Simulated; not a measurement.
In doubt: masses and optical values from hybrid runs of this build are listed as unsure (in some of the runs), which bears on the screening that GW takes from such a start.

Consider Sr2Nb2O7 (Cmc2_1).

```yaml
crystal:
  lattice:
    - [1.96650, -13.36300, 0.00000]
    - [1.96650, 13.36300, 0.00000]
    - [0.00000, 0.00000, 5.68300]
  atoms:
    - { symbol: Sr, position: [0.55219, 0.44781, 0.53510] }
    - { symbol: Sr, position: [0.44781, 0.55219, 0.03510] }
    - { symbol: Sr, position: [0.28846, 0.71154, 0.48755] }
    - { symbol: Sr, position: [0.71154, 0.28846, 0.98755] }
    - { symbol: Nb, position: [0.16065, 0.83935, 0.51509] }
    - { symbol: Nb, position: [0.83935, 0.16065, 0.01509] }
    - { symbol: Nb, position: [0.94343, 0.05657, 0.53492] }
    - { symbol: Nb, position: [0.05657, 0.94343, 0.03492] }
    - { symbol: O, position: [0.09355, 0.90645, 0.33154] }
    - { symbol: O, position: [0.90645, 0.09355, 0.83154] }
    - { symbol: O, position: [0.20207, 0.79793, 0.25820] }
    - { symbol: O, position: [0.79793, 0.20207, 0.75820] }
    - { symbol: O, position: [0.54731, 0.45269, 0.05814] }
    - { symbol: O, position: [0.45269, 0.54731, 0.55814] }
    - { symbol: O, position: [0.99403, 0.00597, 0.28264] }
    - { symbol: O, position: [0.00597, 0.99403, 0.78264] }
    - { symbol: O, position: [0.89252, 0.10748, 0.31716] }
    - { symbol: O, position: [0.10748, 0.89252, 0.81716] }
    - { symbol: O, position: [0.35019, 0.64981, 0.04124] }
    - { symbol: O, position: [0.64981, 0.35019, 0.54124] }
    - { symbol: O, position: [0.78751, 0.21249, 0.23482] }
    - { symbol: O, position: [0.21249, 0.78751, 0.73482] }
```

Geometry: measured cell, ions relaxed with LDA. The runs that relaxed it are not among those shown. PAW set soft_2, made with PBE.

Gaps computed with an electronic-structure code without a self-energy: HSE06 4.11 eV and PBE0 4.87 eV.

Q: Estimate the G0W0@HSE06 gap with 4×4×2 mesh, 414 empty bands, screening to 72 eV, default PAW files.

About 4.69 eV: on its mesh the run moves the gap from 4.11 eV by +0.58 eV. Among the scalar-relativistic levels given, PBE0 is nearest (+0.18 eV). Bands and cutoff are finite, so the gap is not at the basis limit. The miss can reach some tenths of an eV and take either sign; the mesh is an error of its own. The 4×4×2 mesh is coarse for this cell (its supercell is 11 Å along the shortest edge). The RPA ε∞ on it, from the HSE06 start, is 3.52, 3.78 and 3.80; such meshes misread the long-range screening, most where the gap is narrow. The many-body steps are scalar-relativistic: spin-orbit coupling is not in them.

Wall times of the underlying runs (Sr2Nb2O7, 22 atoms, cutoff 420 eV), all on 1 × NVIDIA GB200 (shared by up to 2 runs) with 24 threads of Arm Neoverse V2, shared host:

| run | level | k-mesh | empty bands | screening cutoff | frequencies | wall time |
| --- | --- | --- | --- | --- | --- | --- |
| SCF and bands | HSE06 | 4×4×4 | – | – | – | 37 s |
| G0W0 | HSE06 | 4×4×2 | 414 | 72 eV | contour deformation | 82 s |
| SCF and bands | PBE0 | 4×4×4 | – | – | – | 36 s |

[Paths, hosts, dates, memory and timing lines, banners, echoed tables and standing remarks are left out of the program output.]

[Logs are printed without paths, hosts, clocks, repeated set-up lines and the standing remarks that a program may print on its own settings, such as how far it seeks lower states.]

[Runs of the session that timed out or met a known fault of the program may be left out.]

[Cells called generated may have been cut or substituted from an entry of the Crystallography Open Database or the Materials Project.]

[Hosts, paths, dates, database ids (printed as entryN), source tags and the programs' standing remarks are cut or masked in the printed files.]
